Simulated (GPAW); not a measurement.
**ZnO (zincite): second-harmonic generation and kin**

How strongly does ZnO (zincite) double the frequency of light?

Calculated with GPAW 26.7.0; DFT, PBE, plane-wave PAW (GPAW data sets), scalar-relativistic, independent-particle second-harmonic generation.

Most raw output is cut from this account.

**1. The structure**

The structure is hexagonal, space group P6_3mc (No. 186). The conventional cell has a = 3.249 Å, b = 3.249 Å, c = 5.206 Å, α = 90.00°, β = 90.00°, γ = 120.00°. Nearest to Zn lie 4 O at 1.97 to 1.98 Å. Nearest to O lie 4 Zn at 1.97 to 1.98 Å. Farther neighbours and most contacts between anions are not listed.

**2. Ground state**

The self-consistent density comes first; it also tells whether there is a gap, which decides the occupations and the need for a Drude term.

This step: DFT, PBE, plane-wave PAW (GPAW data sets), scalar-relativistic, ground state (GPAW 26.7.0).

File gs.py:

```python
from ase import Atoms
from ase.dft.bandgap import bandgap
from gpaw import GPAW, PW, FermiDirac

atoms = Atoms(['Zn', 'Zn', 'O', 'O'],
              cell=[[3.249307999988, 0.000000000000, 0.000000000000],
                    [-1.624653999994, 2.813983272710, 0.000000000000],
                    [0.000000000000, 0.000000000000, 5.205709000000]],
              scaled_positions=[[0.666666666667, 0.333333333333, 0.000000000000],
                                [0.333333333333, 0.666666666667, 0.500000000000],
                                [0.333333333333, 0.666666666667, 0.879010000000],
                                [0.666666666667, 0.333333333333, 0.379010000000]],
              pbc=[True, True, True])
atoms.calc = GPAW(mode=PW(400), xc='PBE', kpts={'size': (8, 8, 5), 'gamma': True},
                  occupations=FermiDirac(0.05), maxiter=150, txt='gs.txt')
print('energy (eV)', atoms.get_potential_energy())
print('Fermi level (eV)', atoms.calc.get_fermi_level())
print('valence electrons', atoms.calc.get_number_of_electrons())
print('gap (eV)', bandgap(atoms.calc, output=None)[0])
print('direct gap (eV)', bandgap(atoms.calc, direct=True, output=None)[0])
atoms.calc.write('gs.gpw')
```

Started as:

```sh
> OMP_NUM_THREADS=1 python gs.py
```

Run time: 11 s. Hardware: 1 thread of Intel Xeon Platinum 8488C (Sapphire Rapids), shared host; peak memory 0.15 GiB.

Numbers from this step:

* energy: -14.72 eV
* Fermi energy: 4.339 eV
* gap on the k-mesh: 0.6380 eV
* direct gap on the mesh: 0.6380 eV
* electrons: 36

There is a gap, 0.64 eV on this mesh (points off the mesh can give less).

**3. Momentum matrix elements**

Second-order sums need momentum matrix elements between all pairs of bands on a mesh that isn't folded by the point group.

This step: DFT, PBE, plane-wave PAW (GPAW data sets), scalar-relativistic, bands at fixed density, momentum matrix elements (GPAW 26.7.0).

File nlo.py:

```python
from ase.dft.bandgap import bandgap
from gpaw import GPAW, FermiDirac
from gpaw.nlopt.matrixel import make_nlodata

calc = GPAW('gs.gpw').fixed_density(kpts={'size': (8, 8, 6), 'gamma': False}, nbands=40, convergence={'bands': 34},
                                    occupations=FermiDirac(0.001), symmetry={'point_group': False, 'time_reversal': True}, txt='nlo.txt')
print('gap (eV)', bandgap(calc, output=None)[0])
print('direct gap (eV)', bandgap(calc, direct=True, output=None)[0])
print('top band over the Fermi level (eV)', min(calc.get_eigenvalues(kpt=k)[33] for k in range(len(calc.get_ibz_k_points()))) - calc.get_fermi_level())
calc.write('nlo.gpw', mode='all')
make_nlodata('nlo.gpw', ni=6, nf=34).write('mml.npz')
```

Started as:

```sh
> OMP_NUM_THREADS=1 python nlo.py
```

Wall time 3.2 min (1 thread); peak memory 0.31 GiB.

Read-outs, printed or worked out from the files:

- direct gap on the mesh: 1.223 eV

**4. Second-harmonic generation**

χ(2) couples two photons to one and vanishes in a crystal with a centre of inversion.

This step: DFT, PBE, plane-wave PAW (GPAW data sets), scalar-relativistic, independent-particle second-harmonic generation (GPAW 26.7.0).

File shg.py:

```python
import numpy as np
from gpaw.mpi import world
from gpaw.nlopt.basic import NLOData
from gpaw.nlopt.shg import get_shg

nlodata = NLOData.load('mml.npz', comm=world)
w = np.linspace(0.05, 6, 121)
for pol in ['xxz', 'zxx', 'zzz']:
    x = get_shg(nlodata, freqs=w, eta=0.1, pol=pol, eshift=1.0, gauge='lg', out_name=f'shg_{pol}.npy')
    np.savetxt(f'shg_{pol}.txt', np.c_[w, x[1].real * 1e12, x[1].imag * 1e12], fmt='%.5g', header='eV, Re and Im chi(2) in pm/V')
```

Started as:

```sh
> OMP_NUM_THREADS=1 python shg.py
```

The job ended after 57 s (1 thread; peak memory 0.1 GiB).

This step gave:

- largest chi(2) component at low energy: 14.92 pm/V
- largest chi(2) at a resonance: 114.6 pm/V

Sum at mesh points, not converged in k. The |χ(2)(−2ω;ω,ω)| by pump photon energy:

```csv
pump photon energy (eV),xxz (pm/V),zxx (pm/V),zzz (pm/V)
0.2,12.3,15.4,1.96
0.4,13.3,17.3,1.99
0.6,15.5,21.4,1.94
0.8,20.4,31.6,1.66
1.0,34.7,66.6,7.68
1.2,33.8,99.8,37.1
1.4,18.7,25.5,31.5
1.6,8.37,16.3,12.0
1.8,9.55,12.5,28.6
2.0,3.85,4.69,20.4
2.2,5.70,5.39,16.9
2.4,2.15,2.85,11.6
2.6,3.51,7.09,22.1
2.8,2.19,13.8,16.0
3.0,1.64,10.5,19.4
3.2,3.47,9.09,24.9
3.4,6.58,2.20,23.0
3.6,5.00,14.6,16.4
3.8,3.78,9.62,23.4
4.0,8.48,6.76,17.1
4.2,7.39,7.52,32.0
4.4,5.79,15.8,32.1
4.6,9.14,10.1,14.8
4.8,13.7,7.37,37.5
5.0,14.4,9.13,51.8
5.2,6.59,9.89,46.7
5.4,19.1,11.9,37.9
5.6,3.77,5.82,34.2
5.8,5.19,6.92,18.0
6.0,18.0,16.3,3.40
```

**5. Scissors in SHG of 2 eV**

A scissors shift moves all empty bands up rigidly, as a cheap stand-in for the quasiparticle correction.

File shg.py:

```python
import numpy as np
from gpaw.mpi import world
from gpaw.nlopt.basic import NLOData
from gpaw.nlopt.shg import get_shg

nlodata = NLOData.load('mml.npz', comm=world)
w = np.linspace(0.05, 6, 121)
for pol in ['xxz', 'zxx']:
    x = get_shg(nlodata, freqs=w, eta=0.15, pol=pol, eshift=2.0, gauge='lg', out_name=f'shg_{pol}.npy')
    np.savetxt(f'shg_{pol}.txt', np.c_[w, x[1].real * 1e12, x[1].imag * 1e12], fmt='%.5g', header='eV, Re and Im chi(2) in pm/V')
```

Started as:

```sh
> OMP_NUM_THREADS=1 python shg.py
```

It took 38 s on 1 thread; peak memory 0.1 GiB.

This step gave:

```
largest chi(2) component at low energy : 6.229 pm/V
largest chi(2) at a resonance          : 44.37 pm/V
```

Sum at mesh points, not converged in k. The |χ(2)(−2ω;ω,ω)| by pump photon energy:

```csv
pump photon energy (eV),xxz (pm/V),zxx (pm/V)
0.2,6.29,6.07
0.4,6.51,6.39
0.6,6.90,7.01
0.8,7.56,8.09
1.0,8.68,10.0
1.2,10.7,13.8
1.4,14.9,22.9
1.6,20.9,42.6
1.8,12.8,27.7
2.0,7.25,2.85
2.2,5.92,9.38
2.4,3.65,5.41
2.6,3.78,2.06
2.8,3.10,1.69
3.0,3.29,2.93
3.2,4.78,5.92
3.4,4.12,7.38
3.6,2.02,6.41
3.8,4.35,4.07
4.0,6.36,6.73
4.2,5.23,6.53
4.4,3.38,6.14
4.6,5.25,6.17
4.8,6.87,8.42
5.0,7.30,9.22
5.2,9.19,10.5
5.4,8.42,6.72
5.6,7.21,6.75
5.8,10.1,9.19
6.0,10.6,5.88
```

The low-energy χ(2) zxx goes from 14.9 to 5.97 pm/V, at about the same cost with the bands' step included (this step alone took 38 s, against 57 s).

**6. What came out**

```json
{"largest chi(2) component at low energy (second-harmonic generation, zxx, scissors 1 eV)": "14.9 pm/V", "largest chi(2) component at low energy (scissors in SHG of 2 eV, xxz)": "6.23 pm/V"}
```

χ(2) at low energy, read on the largest component that both runs hold, moves in “scissors in SHG of 2 eV” (-60 %). The largest component at low energy is 14.9 pm/V with a scissors shift of 1 eV; the highest resonance of the components run reaches 115 pm/V on the program's fine grid, a height that hangs on mesh and broadening. Heights and fine structure depend on the k-mesh and the broadening typed. These are independent-particle sums without local fields or excitons; the scissors shift is typed, and χ(2) falls as the gap grows. Second-order sums converge slowly in k, and this mesh is coarse, so single components can be off by a large factor. Besides steps told in other documents, this task had 1 run with a known fault of program or setting; those not told in a step above aren't shown.

[Machine, clock and banner lines and Python warnings are left out of the logs.]

[Logs are printed without paths, hosts, clocks, repeated set-up lines and the standing remarks that a program may print on its own settings, such as how far it seeks lower states.]

[Hosts, paths, dates, database ids (printed as entryN), source tags and the programs' standing remarks are cut or masked in the printed files.]
